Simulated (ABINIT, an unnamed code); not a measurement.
# K2LiAlH6 (Fm-3m): G0W0 with ABINIT, start to end, part 2 of 3

How does a plane-wave GW calculation on K2LiAlH6 (Fm-3m) run from the first input to the gap?

ABINIT 10.8.3.22 (patched build); LDA and many-body steps on it, plane waves. Known limits of the many-body steps: not at the basis limit; coarse k mesh.

So far. Step 2 (Ground state): The gap is indirect, with the least direct gap 0.57 eV higher.

## Step 3: Bands along the symmetry lines

Level of this step: DFT, LDA, plane waves, norm-conserving pseudopotentials (ABINIT).

The cheap functional maps the bands first; the places of the edges decide which points the dearer methods must see.

The input, run.abi:

```
acell 3*1.0 Angstrom
rprim 
  -0.000000000000 3.880349530400 3.880349530400
  3.880349530400 0.000000000000 3.880349530400
  3.880349530400 3.880349530400 0.000000000000
ntypat 4
znucl 19 3 13 1
natom 10
typat 1 1 2 3 4 4 4 4 4 4
xred 
  0.750000000000 0.750000000000 0.750000000000
  0.250000000000 0.250000000000 0.250000000000
  0.500000000000 0.500000000000 0.500000000000
  0.000000000000 -0.000000000000 -0.000000000000
  0.772107360000 0.227892640000 0.227892640000
  0.772107360000 0.227892640000 0.772107360000
  0.227892640000 0.772107360000 0.772107360000
  0.227892640000 0.772107360000 0.227892640000
  0.227892640000 0.227892640000 0.772107360000
  0.772107360000 0.772107360000 0.227892640000
pp_dirpath "pseudos"
pseudos "K.upf, Li.upf, Al.upf, H.upf"
ecut 33
iscf -2
irdden 1
kptopt 0
nkpt 26
kpt 
  0.00000000 0.00000000 0.00000000
  0.12500000 0.00000000 0.12500000
  0.25000000 0.00000000 0.25000000
  0.37500000 0.00000000 0.37500000
  0.50000000 0.00000000 0.50000000
  0.53125000 0.06250000 0.53125000
  0.56250000 0.12500000 0.56250000
  0.59375000 0.18750000 0.59375000
  0.62500000 0.25000000 0.62500000
  0.37500000 0.37500000 0.75000000
  0.28125000 0.28125000 0.56250000
  0.18750000 0.18750000 0.37500000
  0.09375000 0.09375000 0.18750000
  0.00000000 0.00000000 0.00000000
  0.12500000 0.12500000 0.12500000
  0.25000000 0.25000000 0.25000000
  0.37500000 0.37500000 0.37500000
  0.50000000 0.50000000 0.50000000
  0.50000000 0.43750000 0.56250000
  0.50000000 0.37500000 0.62500000
  0.50000000 0.31250000 0.68750000
  0.50000000 0.25000000 0.75000000
  0.50000000 0.18750000 0.68750000
  0.50000000 0.12500000 0.62500000
  0.50000000 0.06250000 0.56250000
  0.50000000 0.00000000 0.50000000
istwfk *1
nband 22
nbdbuf 2
tolwfr 1e-08
nstep 40
prtwf 0
prtvol 0
indata_prefix "in"
outdata_prefix "out"
tmpdata_prefix "tmp"
```

Run with:

```sh
$ abinit run.abi > log
```

Numbers of over 12 decimals in the logs are rounded to 6 here.

Output:

```text
.Version 10.8.3.22 of ABINIT. v10.8.2 released Aug 2026.

 Symmetries : space group Fm -3 m (#225); Bravais cF (face-center cubic)
[... echo of the input left out ...]
== DATASET  1 ==================================================================
-   mpi_nproc: 1, omp_nthreads: -1 (-1 if OMP is not activated)

--- !DatasetInfo
iteration_state: {dtset: 1, }
dimensions: {natom: 10, nkpt: 26, mband: 22, nsppol: 1, nspinor: 1, nspden: 1, mpw: 7171, }
cutoff_energies: {ecut:  33.0, pawecutdg:  -1.0, }
electrons: {nelect:   3.00000000E+01, charge:   0.00000000E+00, occopt:   1.00000000E+00, tsmear:   1.00000000E-02, }

 Real(R)+Recip(G) space primitive vectors, cartesian coordinates (Bohr,Bohr^-1):
 R(1)=  0.0000000  7.3327979  7.3327979  G(1)= -0.0681868  0.0681868  0.0681868
 R(2)=  7.3327979  0.0000000  7.3327979  G(2)=  0.0681868 -0.0681868  0.0681868
 R(3)=  7.3327979  7.3327979  0.0000000  G(3)=  0.0681868  0.0681868 -0.0681868
 Unit cell volume ucvol=  7.8856798E+02 bohr^3
 Angles (23,13,12)=  6.00000000E+01  6.00000000E+01  6.00000000E+01 degrees

 getcut: wavevector=  0.0000  0.0000  0.0000  ngfft=  54  54  54
         ecut(hartree)=     33.000   => boxcut(ratio)=   2.01435

--- Pseudopotential description ------------------------------------------------
- K Generated using ONCVPSP code by D. R. Hamann
- 19.00000   9.00000  180309                  znucl, zion, pspdat
12 -1012 2 -1 2170                            pspcod,pspxc,lmax,lloc,mmax
     nproj     2     2     2
  pspatm : epsatm=    8.21740868
         --- l  ekb(1:nproj) -->
             0   10.940065    0.829722
             1    4.437415    0.568178
             2   -3.386874   -1.066382
 pspatm: atomic psp has been read  and splines computed

- Li Generated using ONCVPSP code by D. R. Hamann
-  3.00000   3.00000  180309                  znucl, zion, pspdat
12 -1012 1 -1 1944                            pspcod,pspxc,lmax,lloc,mmax
     nproj     2     2     0
  pspatm : epsatm=    2.61415252
         --- l  ekb(1:nproj) -->
[...]
pspatm: atomic psp has been read  and splines computed

- Al Generated using ONCVPSP code by D. R. Hamann
- 13.00000   3.00000  180309                  znucl, zion, pspdat
12 -1012 2 -1 1854                            pspcod,pspxc,lmax,lloc,mmax
     nproj     2     2     2
  pspatm : epsatm=    0.57439143
         --- l  ekb(1:nproj) -->
[...]
pspatm: atomic psp has been read  and splines computed

- H Generated using ONCVPSP code by D. R. Hamann
-  1.00000   1.00000  180309                  znucl, zion, pspdat
12 -1012 1 -1 1180                            pspcod,pspxc,lmax,lloc,mmax
     nproj     2     1     0
  pspatm : epsatm=    0.35439867
         --- l  ekb(1:nproj) -->
[...]
1   -0.275071
 pspatm: atomic psp has been read  and splines computed

[...]
Non-SCF case, kpt   26 (  0.50000  0.00000  0.50000), residuals and eigenvalues=
[...]
--- !ResultsGS
iteration_state: {dtset: 1, }
comment   : Summary of ground state results
lattice_vectors:
- [ -0.0000000,   7.3327979,   7.3327979, ]
- [  7.3327979,   0.0000000,   7.3327979, ]
- [  7.3327979,   7.3327979,   0.0000000, ]
lattice_lengths: [  10.37014,   10.37014,   10.37014, ]
lattice_angles: [ 60.000,  60.000,  60.000, ] # degrees, (23, 13, 12)
lattice_volume:   7.8856798E+02
convergence: {deltae:  0.000E+00, res2:  0.000E+00, residm:  9.967E-09, diffor:  0.000E+00, }
etotal    :  -7.28856105E+01
entropy   :   0.00000000E+00
fermie    :   8.08655080E-02
cartesian_stress_tensor: null
pressure_GPa: null
xred      :
- [  7.5000E-01,   7.5000E-01,   7.5000E-01,  K]
- [  2.5000E-01,   2.5000E-01,   2.5000E-01,  K]
- [  5.0000E-01,   5.0000E-01,   5.0000E-01, Li]
- [  0.0000E+00,   0.0000E+00,   0.0000E+00, Al]
- [  7.7211E-01,   2.2789E-01,   2.2789E-01,  H]
- [  7.7211E-01,   2.2789E-01,   7.7211E-01,  H]
- [  2.2789E-01,   7.7211E-01,   7.7211E-01,  H]
- [  2.2789E-01,   7.7211E-01,   2.2789E-01,  H]
- [  2.2789E-01,   2.2789E-01,   7.7211E-01,  H]
- [  7.7211E-01,   7.7211E-01,   2.2789E-01,  H]
cartesian_forces: null
force_length_stats: {min: null, max: null, mean: null, }

 Integrated electronic density in atomic spheres:
 ------------------------------------------------
 Atom  Sphere_radius  Integrated_density
[...]
================================================================================

 ----iterations are completed or convergence reached----

 Mean square residual over all n,k,spin=   61.568E-10; max=  99.673E-10
 reduced coordinates (array xred) for   10 atoms
[...]
0.227892640000      0.227892640000      0.772107360000
       0.772107360000      0.772107360000      0.227892640000

 cartesian coordinates (angstrom) at end:
[...]
9      3.880350     3.880350     1.768606
   10      3.880350     3.880350     5.992093
 length scales=  1.889726125908  1.889726125908  1.889726125908 bohr
              =  1.000000000000  1.000000000000  1.000000000000 angstroms
 prteigrs : about to open file out_EIG
 Eigenvalues (hartree) for nkpt=  26  k points:
 kpt#   1, nband= 22, wtk=  1.00000, kpt=  0.0000  0.0000  0.0000 (reduced coord)
[...]
kpt#   2, nband= 22, wtk=  1.00000, kpt=  0.1250  0.0000  0.1250 (reduced coord)
[...]
kpt#   3, nband= 22, wtk=  1.00000, kpt=  0.2500  0.0000  0.2500 (reduced coord)
[...]
kpt#  25, nband= 22, wtk=  1.00000, kpt=  0.5000  0.0625  0.5625 (reduced coord)
[...]
0.25614    0.25795    0.28235    0.30096    0.31658    0.32449
 kpt#  26, nband= 22, wtk=  1.00000, kpt=  0.5000  0.0000  0.5000 (reduced coord)
  -1.54991   -0.97863   -0.97793   -0.39190   -0.38810   -0.38810   -0.37685   -0.37685
  -0.37581   -0.13534   -0.05051   -0.01700   -0.01700   -0.00075    0.08087    0.20465
   0.25459    0.25459    0.28333    0.31459    0.31816    0.32307

== END DATASET(S) ==============================================================
================================================================================

 -outvars: echo values of variables after computation  --------
            nband          22
             nkpt          26
          spgroup         225
 [... the other variables as echoed above ...]

 Calculation completed.
```

This step gave:

```
gap                        : 2.154 eV
k of the valence top       : 0.5, 0, 0.5
k of the conduction bottom : 0, 0, 0
least direct gap           : 2.726 eV
```

The gap is 2.154 eV, as in the run before at this level.

The electronic bands at the labelled points (eV, zero at the top of the highest filled band):

```csv
point,band 12,band 13,band 14,band 15,band 16,band 17,band 18,band 19
Γ,-2.94,-2.94,-0.57,-0.57,2.15,5.14,5.14,5.14
halfway,-2.80,-2.80,-1.45,-0.31,3.39,4.34,4.94,4.94
X,-2.66,-2.66,-2.22,0.00,3.37,4.73,4.73,5.51
halfway,-2.85,-2.63,-2.04,-0.17,3.52,4.70,5.02,5.49
U,-3.14,-2.54,-1.73,-0.57,3.86,4.69,5.27,5.44
jump to K,-3.14,-2.54,-1.73,-0.57,3.86,4.69,5.27,5.44
halfway,-2.88,-2.55,-1.13,-0.79,3.23,4.78,4.86,5.22
Γ,-2.94,-2.94,-0.57,-0.57,2.15,5.14,5.14,5.14
halfway,-2.71,-2.71,-0.85,-0.85,2.84,4.42,5.31,5.72
L,-2.41,-2.41,-1.19,-1.19,2.95,3.96,5.85,5.85
halfway,-2.80,-2.52,-1.35,-0.99,3.67,4.53,5.05,5.34
W,-3.15,-2.90,-1.42,-0.80,4.42,4.42,5.36,5.36
halfway,-2.81,-2.81,-1.87,-0.32,3.67,4.90,5.06,5.26
X,-2.66,-2.66,-2.22,0.00,3.37,4.73,4.73,5.51
```

## Step 4: Empty states on the mesh, 2×2×2 mesh, 224 bands

The sums over transitions need many empty states on a uniform mesh; this step solves for them.

The input, run.abi:

```
acell 3*1.0 Angstrom
rprim 
  -0.000000000000 3.880349530400 3.880349530400
  3.880349530400 0.000000000000 3.880349530400
  3.880349530400 3.880349530400 0.000000000000
ntypat 4
znucl 19 3 13 1
natom 10
typat 1 1 2 3 4 4 4 4 4 4
xred 
  0.750000000000 0.750000000000 0.750000000000
  0.250000000000 0.250000000000 0.250000000000
  0.500000000000 0.500000000000 0.500000000000
  0.000000000000 -0.000000000000 -0.000000000000
  0.772107360000 0.227892640000 0.227892640000
  0.772107360000 0.227892640000 0.772107360000
  0.227892640000 0.772107360000 0.772107360000
  0.227892640000 0.772107360000 0.227892640000
  0.227892640000 0.227892640000 0.772107360000
  0.772107360000 0.772107360000 0.227892640000
pp_dirpath "pseudos"
pseudos "K.upf, Li.upf, Al.upf, H.upf"
ecut 33
ngkpt 2 2 2
nshiftk 1
shiftk 0 0 0
kptopt 1
chksymbreak 0
iscf -2
irdden 1
istwfk *1
nband 224
nbdbuf 20
tolwfr 1e-09
nstep 60
prtvol 0
indata_prefix "in"
outdata_prefix "out"
tmpdata_prefix "tmp"
```

Run with:

```sh
$ abinit run.abi > log
```

Output:

```text
.Version 10.8.3.22 of ABINIT. v10.8.2 released Aug 2026.

 Symmetries : space group Fm -3 m (#225); Bravais cF (face-center cubic)
[... echo of the input left out ...]
== DATASET  1 ==================================================================
-   mpi_nproc: 1, omp_nthreads: -1 (-1 if OMP is not activated)

--- !DatasetInfo
iteration_state: {dtset: 1, }
dimensions: {natom: 10, nkpt: 3, mband: 224, nsppol: 1, nspinor: 1, nspden: 1, mpw: 7144, }
cutoff_energies: {ecut:  33.0, pawecutdg:  -1.0, }
electrons: {nelect:   3.00000000E+01, charge:   0.00000000E+00, occopt:   1.00000000E+00, tsmear:   1.00000000E-02, }

 Real(R)+Recip(G) space primitive vectors, cartesian coordinates (Bohr,Bohr^-1):
 R(1)=  0.0000000  7.3327979  7.3327979  G(1)= -0.0681868  0.0681868  0.0681868
 R(2)=  7.3327979  0.0000000  7.3327979  G(2)=  0.0681868 -0.0681868  0.0681868
 R(3)=  7.3327979  7.3327979  0.0000000  G(3)=  0.0681868  0.0681868 -0.0681868
 Unit cell volume ucvol=  7.8856798E+02 bohr^3
 Angles (23,13,12)=  6.00000000E+01  6.00000000E+01  6.00000000E+01 degrees

 getcut: wavevector=  0.0000  0.0000  0.0000  ngfft=  54  54  54
         ecut(hartree)=     33.000   => boxcut(ratio)=   2.01435

--- Pseudopotential description ------------------------------------------------
- K Generated using ONCVPSP code by D. R. Hamann
- 19.00000   9.00000  180309                  znucl, zion, pspdat
12 -1012 2 -1 2170                            pspcod,pspxc,lmax,lloc,mmax
     nproj     2     2     2
  pspatm : epsatm=    8.21740868
         --- l  ekb(1:nproj) -->
             0   10.940065    0.829722
             1    4.437415    0.568178
             2   -3.386874   -1.066382
 pspatm: atomic psp has been read  and splines computed

- Li Generated using ONCVPSP code by D. R. Hamann
-  3.00000   3.00000  180309                  znucl, zion, pspdat
12 -1012 1 -1 1944                            pspcod,pspxc,lmax,lloc,mmax
     nproj     2     2     0
  pspatm : epsatm=    2.61415252
         --- l  ekb(1:nproj) -->
[...]
pspatm: atomic psp has been read  and splines computed

- Al Generated using ONCVPSP code by D. R. Hamann
- 13.00000   3.00000  180309                  znucl, zion, pspdat
12 -1012 2 -1 1854                            pspcod,pspxc,lmax,lloc,mmax
     nproj     2     2     2
  pspatm : epsatm=    0.57439143
         --- l  ekb(1:nproj) -->
[...]
pspatm: atomic psp has been read  and splines computed

- H Generated using ONCVPSP code by D. R. Hamann
-  1.00000   1.00000  180309                  znucl, zion, pspdat
12 -1012 1 -1 1180                            pspcod,pspxc,lmax,lloc,mmax
     nproj     2     1     0
  pspatm : epsatm=    0.35439867
         --- l  ekb(1:nproj) -->
[...]
1   -0.275071
 pspatm: atomic psp has been read  and splines computed

[...]
-1.5499E+00 -9.7939E-01 -9.7726E-01 -3.8517E-01 -3.8517E-01 -3.8517E-01
 -3.7803E-01 -3.7803E-01 -3.7803E-01 -1.7227E-01 -2.6998E-02 -2.6998E-02
 -2.6998E-02  5.9855E-02  5.9855E-02  1.6004E-01  2.6981E-01  2.6981E-01
[...]
2.9023E+00  2.9023E+00  2.9023E+00  2.9184E+00  2.9184E+00  2.9184E+00
  2.9318E+00  2.9318E+00  2.9375E+00  2.9375E+00  2.9375E+00  2.9562E+00
  2.9841E+00  2.9908E+00
 prteigrs : prtvol=0 or 1, do not print more k-points.

--- !ResultsGS
iteration_state: {dtset: 1, }
comment   : Summary of ground state results
lattice_vectors:
- [ -0.0000000,   7.3327979,   7.3327979, ]
- [  7.3327979,   0.0000000,   7.3327979, ]
- [  7.3327979,   7.3327979,   0.0000000, ]
lattice_lengths: [  10.37014,   10.37014,   10.37014, ]
lattice_angles: [ 60.000,  60.000,  60.000, ] # degrees, (23, 13, 12)
lattice_volume:   7.8856798E+02
convergence: {deltae:  0.000E+00, res2:  0.000E+00, residm:  9.960E-10, diffor:  0.000E+00, }
etotal    :  -7.28856105E+01
entropy   :   0.00000000E+00
fermie    :   8.08655080E-02
cartesian_stress_tensor: null
pressure_GPa: null
xred      :
- [  7.5000E-01,   7.5000E-01,   7.5000E-01,  K]
- [  2.5000E-01,   2.5000E-01,   2.5000E-01,  K]
- [  5.0000E-01,   5.0000E-01,   5.0000E-01, Li]
- [  0.0000E+00,   0.0000E+00,   0.0000E+00, Al]
- [  7.7211E-01,   2.2789E-01,   2.2789E-01,  H]
- [  7.7211E-01,   2.2789E-01,   7.7211E-01,  H]
- [  2.2789E-01,   7.7211E-01,   7.7211E-01,  H]
- [  2.2789E-01,   7.7211E-01,   2.2789E-01,  H]
- [  2.2789E-01,   2.2789E-01,   7.7211E-01,  H]
- [  7.7211E-01,   7.7211E-01,   2.2789E-01,  H]
cartesian_forces: null
force_length_stats: {min: null, max: null, mean: null, }

 Integrated electronic density in atomic spheres:
 ------------------------------------------------
 Atom  Sphere_radius  Integrated_density
[...]
================================================================================

 ----iterations are completed or convergence reached----

 Mean square residual over all n,k,spin=   48.448E-11; max=  99.605E-11
 reduced coordinates (array xred) for   10 atoms
[...]
0.227892640000      0.227892640000      0.772107360000
       0.772107360000      0.772107360000      0.227892640000

 cartesian coordinates (angstrom) at end:
    1      5.820524     5.820524     5.820524
    2      1.940175     1.940175     1.940175
    3      3.880350     3.880350     3.880350
[...]
9      3.880350     3.880350     1.768606
   10      3.880350     3.880350     5.992093
 length scales=  1.889726125908  1.889726125908  1.889726125908 bohr
              =  1.000000000000  1.000000000000  1.000000000000 angstroms
 prteigrs : about to open file out_EIG
 Eigenvalues (hartree) for nkpt=   3  k points:
 kpt#   1, nband=224, wtk=  0.12500, kpt=  0.0000  0.0000  0.0000 (reduced coord)
[...]
2.89365    2.89365    2.90233    2.90233    2.90233    2.91843    2.91843    2.91844
   2.93176    2.93178    2.93750    2.93751    2.93751    2.95621    2.98406    2.99078
 prteigrs : prtvol=0 or 1, do not print more k-points.

== END DATASET(S) ==============================================================
================================================================================

 -outvars: echo values of variables after computation  --------
            nband         224
             nkpt           3
          spgroup         225
 [... the other variables as echoed above ...]

 Calculation completed.
```

This step gave:

| Item | Value |
| --- | --- |
| gap | 2.154 eV |
| k of the valence top | 0.5, 0.5, 0 |
| k of the conduction bottom | 0, 0, 0 |
| least direct gap | 2.726 eV |
| k points computed | 3 |
| lowest point of the top converged band, above the valence top | 70.7784 eV |

On this mesh the gap is 2.154 eV.

## Step 5: Screening, 2×2×2 mesh, 204 bands, screening to 176.9 eV

The RPA dielectric matrix is built and inverted for each q.

This step: RPA screening on LDA, plane waves, norm-conserving pseudopotentials.

run.abi: that of step 4 with these lines changed.

```diff
@@ -28,10 +28,11 @@
 chksymbreak 0
-iscf -2
-irdden 1
 istwfk *1
-nband 224
-nbdbuf 20
-tolwfr 1e-09
-nstep 60
-prtvol 0
+occopt 1
+irdwfk 1
+optdriver 3
+nband 204
+ecuteps 6.5
+inclvkb 2
+awtr 1
+symchi 1
 indata_prefix "in"
```

Run with:

```sh
$ abinit run.abi > log
```

Output:

```text
.Version 10.8.3.22 of ABINIT. v10.8.2 released Aug 2026.

 Symmetries : space group Fm -3 m (#225); Bravais cF (face-center cubic)
[... echo of the input left out ...]
== DATASET  1 ==================================================================
-   mpi_nproc: 1, omp_nthreads: -1 (-1 if OMP is not activated)

--- !DatasetInfo
iteration_state: {dtset: 1, }
dimensions: {natom: 10, nkpt: 3, mband: 204, nsppol: 1, nspinor: 1, nspden: 1, mpw: 7144, }
cutoff_energies: {ecut:  33.0, pawecutdg:  -1.0, }
electrons: {nelect:   3.00000000E+01, charge:   0.00000000E+00, occopt:   1.00000000E+00, tsmear:   1.00000000E-02, }

 SCREENING: Calculation of the susceptibility and dielectric matrices

 Based on a program developped by R.W. Godby, V. Olevano, G. Onida, and L. Reining.
 Incorporated in ABINIT by V. Olevano, G.-M. Rignanese, and M. Torrent.
.Using double precision arithmetic ; gwpc =  8

[... cell and pseudopotentials left out ...]
--------------------------------------------------------------------------------

 ==== K-mesh for the wavefunctions ====
 Number of points in the irreducible wedge :     3
[... list of points left out ...]
 Together with 48 symmetry operations and time-reversal symmetry
 yields     8 points in the full Brillouin Zone.

 ==== Q-mesh for the screening function ====
 Number of points in the irreducible wedge :     3
[... list of points left out ...]
 Together with 48 symmetry operations and time-reversal symmetry
 yields     8 points in the full Brillouin Zone.

 setmesh: FFT mesh size selected  =    40x   40x   40
          total number of points  =        64000

 vcoul_init : cutoff-mode = AUXILIARY_FUNCTION
 q-points for optical limit:   1
     1)      0.000010    0.000020    0.000030

- screening: taking advantage of time-reversal symmetry
- Maximum band index for partially occupied states nbvw = 15
- Remaining bands to be divided among processors   nbcw = 189
- Number of bands treated by each node ~189

 Number of electrons calculated from density =   30.0000; Expected =   30.0000
 average of density, n =  0.038044
 r_s =    1.8445
 omega_plasma =   18.8147 [eV]

 calculating chi0 at frequencies [eV] :
  1    0.000000E+00    0.000000E+00
  2    0.000000E+00    1.881467E+01

--------------------------------------------------------------------------------
  q-point number  1        q = ( 0.000000, 0.000000, 0.000000) [r.l.u.]
--------------------------------------------------------------------------------
[... chi0 elements left out ...]
 For q-point:  0.000010 0.000020 0.000030
  dielectric constant =   4.2479
  dielectric constant without local fields =   4.8287

  Average fulfillment of the sum rule on Im[epsilon] for q-point    1 :     76.23  [%]
[... wings left out ...]
  q-point number  2        q = ( 0.500000, 0.000000, 0.000000) [r.l.u.]
--------------------------------------------------------------------------------
[... chi0 elements left out ...]
  Average fulfillment of the sum rule on Im[epsilon] for q-point    2 :     79.10  [%]

 [... 1 further q-points ...]
```

Numbers from this step:

```
ε∞ with local fields, on this mesh, along the program's q direction : 4.248
the same without local fields                                       : 4.829
plasma frequency                                                    : 18.81 eV
plane waves in the screening matrix                                 : 609
```

Local fields lower ε∞ by 12 %. On a Γ-centred mesh this coarse the value itself is usually too large, while a short band sum pulls it down.

(Part 2 of 3 ends here.)

[Paths, hosts, dates, memory and timing lines, banners, echoed tables and standing remarks are left out of the program output.]

[Logs are printed without paths, hosts, clocks, repeated set-up lines and the standing remarks that a program may print on its own settings, such as how far it seeks lower states.]

[Runs of the session that timed out or met a known fault of the program may be left out.]

[Hosts, paths, dates, database ids (printed as entryN), source tags and the programs' standing remarks are cut or masked in the printed files.]

[G0W0 gaps are taken among the corrected bands and points alone; a level outside them can change the order at an edge.]

[Where the unnamed code stands beside ABINIT at settings called matched, ABINIT's density can come from a denser mesh and the files from another edition; pairs whose starting gaps differed by over 0.03 eV were left out, so agreement reads better than it is.]
